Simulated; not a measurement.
Consider EuBPd3, space group Pm-3m.

```
Eu B Pd
1.0
     8.39200    0.00000    0.00000
     4.19600    4.19600    0.00000
     4.19600    0.00000    4.19600
Eu B Pd
2 2 6
Cartesian
  0.0000 0.0000 0.0000
  4.1960 0.0000 0.0000
  10.4900 2.0980 2.0980
  6.2940 2.0980 2.0980
  8.3920 2.0980 2.0980
  4.1960 2.0980 2.0980
  2.0980 0.0000 2.0980
  6.2940 0.0000 2.0980
  2.0980 2.0980 0.0000
  6.2940 2.0980 0.0000
```

Method: r²SCAN with U = 3 eV on Eu f; plane-wave spin-polarised DFT, collinear, default PAW files, self-consistent single point. Run with cutoff 500 eV, 4×8×8 k-mesh, Fermi-Dirac occupations, smearing width 0.15 eV, r2SCAN, search for lower states off, initial order antiferro q=(1/2,1/2,1/2) +-, supercell matrix ([2, 0, 0], [1, 1, 0], [1, 0, 1]), starting moments 7 -7 0 0 0 0 0 0 0 0 μB. Functional: r²SCAN with U = 3 eV on Eu f. The cell is a database entry; whether it is the phase that this substance takes at low temperature was not checked, so the results belong to this structure alone. The program's own search for lower states was off in the run that this rests on. The 4f shell is half filled, so it carries no orbital moment to first order.

What does the calculation give for the site moment?

By Hund's rule a half-filled 4f shell holds seven parallel spins, so Eu carries about 7 μB. Opposed moments of equal size cancel, so the cell has no net moment. Symmetry leaves 3 kinds of site among the 10 atoms, and equivalent atoms carry values of equal size. Of the site moment by atom, the largest in size is 6.81 μB, on Eu1.

Site moment by atom:

```csv
atom,site moment (μB)
Eu1,6.81
Eu2,-6.81
B3,0.00
B4,0.00
Pd5,0.00
Pd6,0.00
Pd7,0.00
Pd8,0.00
Pd9,0.00
Pd10,0.00
```

Run time: 32 s on 4 threads of Arm Neoverse V2, shared host (SCF, r2SCAN+U, spin-polarised, EuBPd3, 10 atoms, k-mesh 4×8×8, cutoff 500 eV).

[Logs and program files are shortened in this print: banners, set-up blocks, solver, clock and traceback lines can be left out without a mark of their own.]

[Logs are printed without paths, hosts, clocks, repeated set-up lines and the standing remarks that a program may print on its own settings, such as how far it seeks lower states.]

[Hosts, paths, dates, database ids (printed as entryN), source tags and the programs' standing remarks are cut or masked in the printed files.]

[Where a cell is said to come from a database of computed structures, the database is the Materials Project.]
